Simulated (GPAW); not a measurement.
Entries from a set of simulations; values are calculated unless marked as measured.

Energy-loss spectra of MgO (Periclase) at finite momentum. Symmetry: Fm-3m, No. 225, cubic system. Conventional cell: a = 4.217 Å, b = 4.217 Å, c = 4.217 Å, α = 90.00°, β = 90.00°, γ = 90.00°. Nearest to Mg lie 6 O at 2.11 Å. Nearest to O lie 6 Mg at 2.11 Å. Farther neighbours and most contacts between anions are not listed. The calculation used DFT, PBE, plane-wave PAW (GPAW data sets), scalar-relativistic, RPA, finite momentum transfer (and 3 further levels or steps) in GPAW 26.7.0, with response mesh 19×19×19, line width 0.2 eV, local field cutoff 60 eV, cutoff 500 eV, momentum 0.136 Å⁻¹, RPA kernel in one of its runs. The centre of weight of the strongest loss peak in the window (loss at finite momentum, q = 0.14 per Å) is 23.1 eV and the centre of weight of the strongest loss peak in the window (loss with ALDA, q = 0.14 per Å) is 23.1 eV. It took 4 runs, 8.3 min in all on 1 thread of Arm Neoverse N1, shared host (the runs of this entry). The centre of weight of the loss peak changes by under 1 % in “loss with ALDA”. At q = 0.14 Å⁻¹ the loss function has distinct maxima near 13.4 eV, 20.4 eV, 23.6 eV and 31.7 eV.  The database entry behind the starting cell differs from later determinations by our own check (about 0.1 % long). The window ends at 36 eV, and stronger loss can lie above it. Excitons are missing, and the PBE gap shifts the onset of loss.

[Hosts, paths, dates, database ids (printed as entryN), source tags and the programs' standing remarks are cut or masked in the printed files.]
